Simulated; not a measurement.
# Sn_O (0) in a 36-atom cell of LaOF (R-3m), part 2 of 2

Aim: the structure, spin and electronic states of Sn_O in LaOF (R-3m) with charge 0. The model is a cell of 36 host atoms with 1 O taken out and 1 Sn put in.

Plane-wave PAW DFT, LDA; relaxation and single points of a defect supercell.

So far: The starting structure; Relaxing the atoms, LDA.

## 3. Single point

Level of this step: plane-wave PAW DFT, LDA; single point of a neutral defect supercell on the structure relaxed with LDA.

This run also reports how far each state near the gap is spread, and the spin density at the nuclei.

The input, q0_M2.point/input.yaml:

```yaml
crystal:
  checkpoint: "../q0_M2.relax.run"
  host: checkpoint
basis:
  ecutwfc: 420
  xc_grid: 2
hamiltonian:
  xc: lda
kpoints:
  mp_grid: { grid: [1, 1, 1] }
magnetization:
  spin_polarized: true
  initial_magnetization: 2
  spin_locking: { lock_magnetization: hard }
scf:
  occupations: { method: fermi_dirac, width: 0.01 }
  max_iter: 80
output:
  forces: true
  eigenvalues: true
  charged_corrections:
    epsilon: [3.81, 3.81, 3.51]
    static_epsilon: [13.95, 13.95, 12.34]
    defect_position: [0.688649, 0.459099, 0.868105]
  eigenstates: { localisation: true }
  populations: true
  efg: {}
  band_densities: [{ bands: [v1, v1] }, { bands: [c1, c1] }]
  write_density: true
  write_potential: true
  volumetric_format: npy
checkpoint:
  write: "../q0_M2.point.run"
  compress: false
  write_wavefunctions: false
  write_every: 100000
```

Started as:

```bash
$ dft run input.yaml --threads 2 --pin off --max-ram 3768MiB --backend cpu --events-out ev --progress --plain --runs-dir out
```

Numbers of over 12 decimals in the logs are rounded to 6 here.

What it wrote:

```text
[...]
crystal.checkpoint: the structure is that of <dir>, a `relax` run, at its step 15: its result, under lda at a charge of 0 e; 36 atoms read, 1 with a starting moment; this run starts in the magnetic order that was found there; [...]
La: projections on atomic orbitals take those of the free atom [Kr 4d10] 4f0 5s2 5p6 5d1 6s2, of charge +0.00 (hamiltonian.pseudopotentials.projection_atoms); the dataset's partial waves leave at most 1.9e-5 of an orbital's norm unspanned inside its sphere
Sn, La: output.efg is read without spin–orbit coupling, which moves field gradients at and beside such atoms by some per cent and up to a factor of two; PAW files take it under magnetization.noncollinear and magnetization.spin_orbit
[...]
Crystal: 36 atoms, lattice volume = 543.156 Å³
Basis set: ecut = 420 eV, 10611 PW (Γ), exchange–correlation on 108×160×96 points (8 copies of the dense FFT grid, shifted against one another)
Bands: 185, of which v1, the nominal top of the filled ones, is band 148 counted from 1 (147 counted from 0)
Symmetry: 1 space group operations
[...]
k-points: 1
[...]
Starting moments: Σ|m| = 2 μB on 1 of 36 sites
[...]
SCF iter   1: F=—  HF=-94643.660444 eV  |F-HF|=—  |Δ(HF+E_count)|=         —  Δρ=3.68e-1 (↑3.68e-1 ↓3.66e-1)  dr2=5.58e3  dr2_m=3.44e-1  M=2.000 μB ∫|m|=2.046 μB  β_m=0.30  ethr=3.10e-3  ⟨swp⟩=7.0  Hψ=1520  notcnv=0  defer=11
[...]
SCF iter  18: F=-94492.837982 eV  HF=-94492.837982 eV  |F-HF|=3.97e-9  |Δ(HF+E_count)|=   1.73e-9  Δρ=5.99e-7 (↑5.92e-7 ↓5.99e-7)  dr2=9.14e-9  dr2_m=7.05e-11  M=2.000 μB ∫|m|=2.049 μB  ethr=1.39e-11  ⟨swp⟩=8.5  Hψ=2220  notcnv=0
SCF 1 converged in 18 iterations: F = -94492.837982 eV  dr2 = 9.14e-9
[...]
SCF converged after 18 iterations
Stability checked in part: among states of this total moment the steps that led to this state did not find it unstable. No probe was made; neither looks for a lower state of another moment (fixed_total_moment; see scf.lower_state_search)
Magnetization: 2.0000 μB (149.0000 up, 147.0000 down)
Absolute magnetization: 2.0590 μB (∫|ρ↑−ρ↓|, with the PAW one-centre terms)
[...]
Per-site moments (μB) at R_I (Å): [(0.00167002, 0.964926), (0.00292663, 0.949029), (0.00294144, 0.921898), [... 33 left out ...]
Free energy (F): -94492.837982 eV
[...]
Internal energy: -94492.837982 eV  (E = F + TS)
E sigma→0 (E₀):  -94492.837982 eV
Entropy (-TS):   -0.000000 eV (-0.000 meV/atom)
Fermi energy:    11.819682 (↑ 12.390728, ↓ 11.819227) eV
[...]
--- Forces (eV/Å), atoms counted from 1 ---
  atom   1  La     0.00496900    -0.00178161    -0.00186815
  atom   2  La     0.00674688    -0.00171540    -0.00012725
  [... 5 atoms left out ...]
  atom   8  La    -0.00225779     0.00180555    -0.00469370
  [... 1 atom left out ...]
  atom  10  O     -0.00044385     0.00520519     0.00702110
  atom  11  F     -0.00186761     0.00081077    -0.00255192
  [... 8 atoms left out ...]
  atom  20  La    -0.00357215    -0.00085824    -0.00133080
  [... 1 atom left out ...]
  atom  22  O     -0.00128558    -0.00050269     0.00485856
  [... 2 atoms left out ...]
  atom  25  La    -0.00191955    -0.00044699    -0.00308449
  atom  26  La     0.00293980     0.00278746     0.00205261
  atom  27  Sn    -0.00574968     0.00278139     0.00228675
  atom  28  O     -0.00171766     0.00322925     0.00139288
  atom  29  F      0.00091409    -0.00177558    -0.00272597
  [... 7 atoms left out ...]
  max |Σ_I F_I| component: 6.30e-5 eV/Å
--- PAW observables at the nuclei: V_zz in 10²¹ V/m², potentials from the cell's mean, atoms counted from 1 ---
  [... 14 lines on atoms farther from the defect left out ...]
  atom   8  La V_zz =   +20.161556   η = 0.3484   by run symmetry: allowed
            electrostatic potential = -9878.501186 V   contact ρ = 2238438.766077 e/Å³   contact ρ_s (e/Å³): all electrons +2.229018, valence +2.287839
  [... 2 lines on atoms farther from the defect left out ...]
  atom  10  O  V_zz =    +1.621947   η = 0.8467   by run symmetry: allowed
[...]
atom  11  F  V_zz =    +1.188773   η = 0.3957   by run symmetry: allowed
[...]
atom  20  La V_zz =   +18.134771   η = 0.3247   by run symmetry: allowed
[...]
atom  22  O  V_zz =    +1.037200   η = 0.5798   by run symmetry: allowed
[...]
atom  25  La V_zz =    +4.228110   η = 0.9210   by run symmetry: allowed
[...]
atom  26  La V_zz =   +19.188010   η = 0.1257   by run symmetry: allowed
[...]
atom  27  Sn V_zz =   -44.031736   η = 0.0934   by run symmetry: allowed
[...]
atom  28  O  V_zz =    +1.549873   η = 0.4830   by run symmetry: allowed
[...]
atom  29  F  V_zz =    +1.443718   η = 0.4366   by run symmetry: allowed
[...]
--- Band table (eV) ---
[...]
--- Löwdin populations: 36 sites ---
  site symbol       q [e]    m [muB]
     0     La     10.0839     0.0050
     1     La     10.0728     0.0134
  [... 5 atoms left out ...]
     7     La     10.3622     0.1929
  [... 1 atom left out ...]
     9      O      6.5192     0.0341
    10      F      7.3885     0.0463
  [... 8 atoms left out ...]
    19     La     10.3489     0.1282
  [... 1 atom left out ...]
    21      O      6.5139     0.0195
  [... 2 atoms left out ...]
    24     La     10.1406     0.1714
    25     La     10.3688     0.2008
    26     Sn     13.7318     0.9920
    27      O      6.5134     0.0361
    28      F      7.3726     0.0586
  [... 7 atoms left out ...]
  spilling = 0.002138 (of n_electrons = 296.000000)
--- Band densities, each state counted as filled ---
  window                                       electrons  max residual (eV)  cut levels
  bands: [v1, v1]                    1.000000 + 1.000000             1.5e-4           0
  bands: [c1, c1]                    1.000000 + 1.000000             2.6e-4           0
```

The job ended after 42 s (2 threads of Arm Neoverse V2, shared host; peak memory 0.99 GiB).

In the SCF lines HF is the Harris–Foulkes energy and dr2 the Hartree energy of the density residual, in eV; the loop may stop once dr2 is under the threshold and the program's other checks hold. Hψ counts applications of the Hamiltonian.

From eigenstates.tsv, first k-point; energies on the run's zero. The participation number counts the atoms that a state is spread over, of 36; bands count from 0.

| spin | band | energy (eV) | occupation | participation | largest share on | share |
| --- | --- | --- | --- | --- | --- | --- |
| down | 141 | 8.623 | 1.00 | 7.3 | O4 | 0.28 |
| down | 142 | 8.646 | 1.00 | 9.7 | O16 | 0.22 |
| down | 143 | 8.703 | 1.00 | 8.7 | O34 | 0.26 |
| down | 144 | 8.857 | 1.00 | 11.7 | O34 | 0.16 |
| down | 145 | 8.908 | 1.00 | 11.3 | O34 | 0.17 |
| down | 146 | 11.677 | 1.00 | 6.0 | Sn27 | 0.37 |
| down | 147 | 11.962 | 0.00 | 4.8 | Sn27 | 0.43 |
| down | 148 | 12.201 | 0.00 | 5.4 | Sn27 | 0.39 |
| down | 149 | 13.170 | 0.00 | 13.8 | La8 | 0.15 |
| down | 150 | 13.438 | 0.00 | 19.1 | La20 | 0.14 |
| down | 151 | 13.826 | 0.00 | 23.2 | La14 | 0.09 |
| up | 143 | 8.691 | 1.00 | 8.0 | O34 | 0.29 |
| up | 144 | 8.838 | 1.00 | 11.5 | O34 | 0.17 |
| up | 145 | 8.896 | 1.00 | 10.6 | O34 | 0.18 |
| up | 146 | 11.365 | 1.00 | 4.3 | Sn27 | 0.46 |
| up | 147 | 11.430 | 1.00 | 5.4 | Sn27 | 0.39 |
| up | 148 | 11.653 | 1.00 | 4.8 | Sn27 | 0.42 |
| up | 149 | 13.128 | 0.00 | 13.6 | La8 | 0.15 |
| up | 150 | 13.402 | 0.00 | 19.2 | La20 | 0.14 |
| up | 151 | 13.782 | 0.00 | 22.8 | La14 | 0.08 |
| up | 152 | 13.861 | 0.00 | 22.7 | La32 | 0.08 |
| up | 153 | 13.950 | 0.00 | 19.2 | La25 | 0.11 |

Under LDA at the zone centre alone, the highest filled state is spin down, spread over 6 of 36 atoms, and the lowest empty one, 0.29 eV above it, is spin down, spread over 5 of 36 atoms.

Löwdin populations of the atoms near the centre, and their excess over far atoms of the same element, which can also hold differences between inequivalent host sites (the log counts sites from 0):

| atom | distance from the centre (Å) | electrons | excess |
| --- | --- | --- | --- |
| Sn27 | 0.56 | 13.732 | - |
| La25 | 2.48 | 10.141 | 0.058 |
| La26 | 2.73 | 10.369 | 0.286 |
| La8 | 2.83 | 10.362 | 0.279 |
| O22 | 2.91 | 6.514 | 0.024 |
| La20 | 2.91 | 10.349 | 0.266 |
| O28 | 2.93 | 6.513 | 0.024 |
| O10 | 2.93 | 6.519 | 0.030 |

The largest moments in the atoms' spheres: Sn27 0.38, La26 0.06, F29 0.06, La25 0.06, La8 0.06, F11 0.05 μB.

Isotropic hyperfine couplings from the contact spin densities (Fermi contact term with core polarisation, no dipolar part), the largest:

| atom | isotope | distance from the centre (Å) | contact spin density (e/Å³) | A (MHz) |
| --- | --- | --- | --- | --- |
| F11 | 19F | 3.05 | 0.590 | 183.8 |
| F29 | 19F | 3.01 | 0.529 | 165.0 |
| Sn27 | 119Sn | 0.56 | 0.973 | -120.8 |
| La8 | 139La | 2.83 | 2.23 | 105.1 |
| La26 | 139La | 2.73 | 2.20 | 103.8 |
| La25 | 139La | 2.48 | 0.976 | 46.0 |
| La20 | 139La | 2.91 | 0.897 | 42.3 |
| La2 | 139La | 4.57 | 0.240 | 11.3 |
| F12 | 19F | 3.92 | 0.0328 | 10.2 |
| F17 | 19F | 5.03 | 0.0326 | 10.2 |

Spin density in the bc plane at fractional x = 0.689, through the centre, with atoms of La and O and Sn within 0.45 Å of it.

Ten even steps from '0' (-0.06 × 1e-2 e/Å³) to '9' (9.61 × 1e-2 e/Å³), each cell a mean:
```
0000000000012468864200000000000000
0000000000112334675310000000000000
0000000000112213334310000000000000
0000000000123216612210000000000000
0000000000013534401100000000000000
0000000000002575333100000000000000
0000000000000369985310000000000000
0000000000000135775310000000000000
0000000000000012343210000000000000
0000000000000000111100000000000000
0000000000000000000000000000000000
0000000000000000000000000000000000
0000000000001100000000000000000000
0000000000000110000000000000000000
0000000000001222100000000000000000
0000000000001111000000000000000000
0000000000000011000000000000000000
0000000000000133210000000000000000
0000000000001356531000000000000000
```
Columns run along b (11.9 Å), rows up along c (7.0 Å). Atoms in or near the plane, at fractional coordinates: La at (0.09, 0.23), O at (0.12, 0.87), La at (0.41, 0.24), Sn at (0.46, 0.79), La at (0.75, 0.24), O at (0.80, 0.88).

Electrostatic potential energy in the bc plane at fractional x = 0.689, through the centre, with atoms of La and O and Sn within 0.45 Å of it. With pseudopotentials it is smooth inside the atoms' cores, unlike the true potential.

Ten even steps from '0' (-33 eV) to '9' (15 eV), each cell a mean:
```
9984489999999877899999999744799999
8961038999998656679999999500289888
7871016999998689867998889710178877
7886348999998699986898889963489876
7899999999998679986899889999999877
8899999999999866766899999999999988
9999999999999987668999999999999999
9999999999999999999999999999999999
9999999999999999999999999999999999
9999999999999999999999999999999999
9899999999988899999999988899999999
7678899999876678999998766789999998
4224789998741136899998621257999997
2000479999720003799998400015899987
2000168999730001589998510003799997
5100168999862001589999730004798898
7522478999986334789999875336899999
9877789999998777899999998778999999
9998999999999988999999999999999999
```
Columns run along b (11.9 Å; values clipped at the 3rd and 97th percentile), rows up along c (7.0 Å). Atoms in or near the plane, at fractional coordinates: La at (0.09, 0.23), O at (0.12, 0.87), La at (0.41, 0.24), Sn at (0.46, 0.79), La at (0.75, 0.24), O at (0.80, 0.88).

Valence density in the bc plane at fractional x = 0.689, through the centre, with atoms of La and O and Sn within 0.45 Å of it. It is the smooth field of the valence electrons, not physical close to the nuclei.

Values in units of 1e0 e/Å³, 10 rows by 16 columns, each cell a mean:
```
0.3 2.6 2.4 0.2 0.1 0.2 0.5 0.7 0.2 0.1 0.1 0.4 3.4 1.8 0.2 0.2
0.4 2.5 4.0 0.4 0.1 0.2 2.1 7.5 1.4 0.2 0.2 0.3 3.3 3.0 0.4 0.4
0.3 0.3 0.5 0.2 0.1 0.2 1.2 7.0 2.2 0.2 0.1 0.1 0.3 0.4 0.2 0.3
0.4 0.1 0.0 0.0 0.1 0.3 0.2 0.6 0.4 0.1 0.1 0.1 0.0 0.0 0.1 0.3
0.3 0.1 0.0 0.0 0.1 0.3 0.1 0.1 0.1 0.1 0.1 0.1 0.0 0.0 0.0 0.1
0.2 0.1 0.0 0.0 0.1 0.2 0.2 0.0 0.0 0.0 0.1 0.2 0.1 0.0 0.0 0.1
0.9 0.9 0.2 0.1 0.1 0.8 1.1 0.3 0.1 0.1 0.5 1.2 0.6 0.1 0.1 0.2
1.4 1.6 0.7 0.3 0.3 1.2 1.7 1.0 0.3 0.4 0.7 1.6 1.4 0.4 0.4 0.4
0.8 1.3 0.7 0.4 0.4 0.5 1.2 0.8 0.3 0.6 0.4 1.0 1.1 0.4 0.7 0.5
0.2 0.5 0.3 0.1 0.2 0.1 0.3 0.2 0.1 0.2 0.2 0.2 0.5 0.2 0.2 0.2
```
Columns run along b (11.9 Å), rows up along c (7.0 Å). Atoms in or near the plane, at fractional coordinates: La at (0.09, 0.23), O at (0.12, 0.87), La at (0.41, 0.24), Sn at (0.46, 0.79), La at (0.75, 0.24), O at (0.80, 0.88).

## 4. Outcome

* charge: 0
* total moment: 2.00 μB, locked in the input
* energy over the lowest state of this charge, uncorrected: 1.14 eV
* energy gained in the first finished relaxation of this state as set up: 8.12 eV, from the randomly displaced start
* largest displacement from the ideal sites: 0.58 Å
* neighbours of Sn27: F 2.62, La 2.75, La 2.76, F 2.78, La 2.79, F 2.97, La 3.03 Å
* move of Sn27 off its site: 0.56 Å
* highest filled state at the first k-point: spin down, spread over 6 of 36 atoms
* lowest empty state at the first k-point: 0.29 eV above it, spin down, spread over 5 of 36 atoms
* largest contact hyperfine coupling: 184 MHz (19F, F11)

At charge 0 the cell relaxes by 8.12 eV from its start (a figure that depends in part on that start) in its first finished relaxation; after the last one (LDA) atoms stand up to 0.58 Å from the ideal sites; at the first k-point the highest filled state is spread over 6 of 36 atoms and the lowest empty one lies 0.29 eV above it. Another run of this charge, with another spin or start, lies 1.14 eV lower under LDA at the zone centre alone, so this is not the ground state. The energy fell by 8.116 eV from the randomly displaced start; against the sites as typed, La20 ends farthest off, by 0.58 Å, once the mean shift is taken out. Limits: sampling at the zone centre alone can move energies of charged and open-shell states by tenths of an eV or more in cells of this size; the images are only 7.0 Å apart; LDA makes the gap too small and tends to spread out bound carriers; spin–orbit coupling, which can matter with heavy atoms, is left out.

[Logs are printed without paths, hosts, clocks, repeated set-up lines and the standing remarks that a program may print on its own settings, such as how far it seeks lower states.]

[Hosts, paths, dates, database ids (printed as entryN), source tags and the programs' standing remarks are cut or masked in the printed files.]

[A defect's name tells the site on which it was built; relaxed atoms can leave that site.]

[For some hosts the program warned that the k-mesh of the response run may be too coarse for force constants and the static dielectric constant; such warnings are not shown here.]
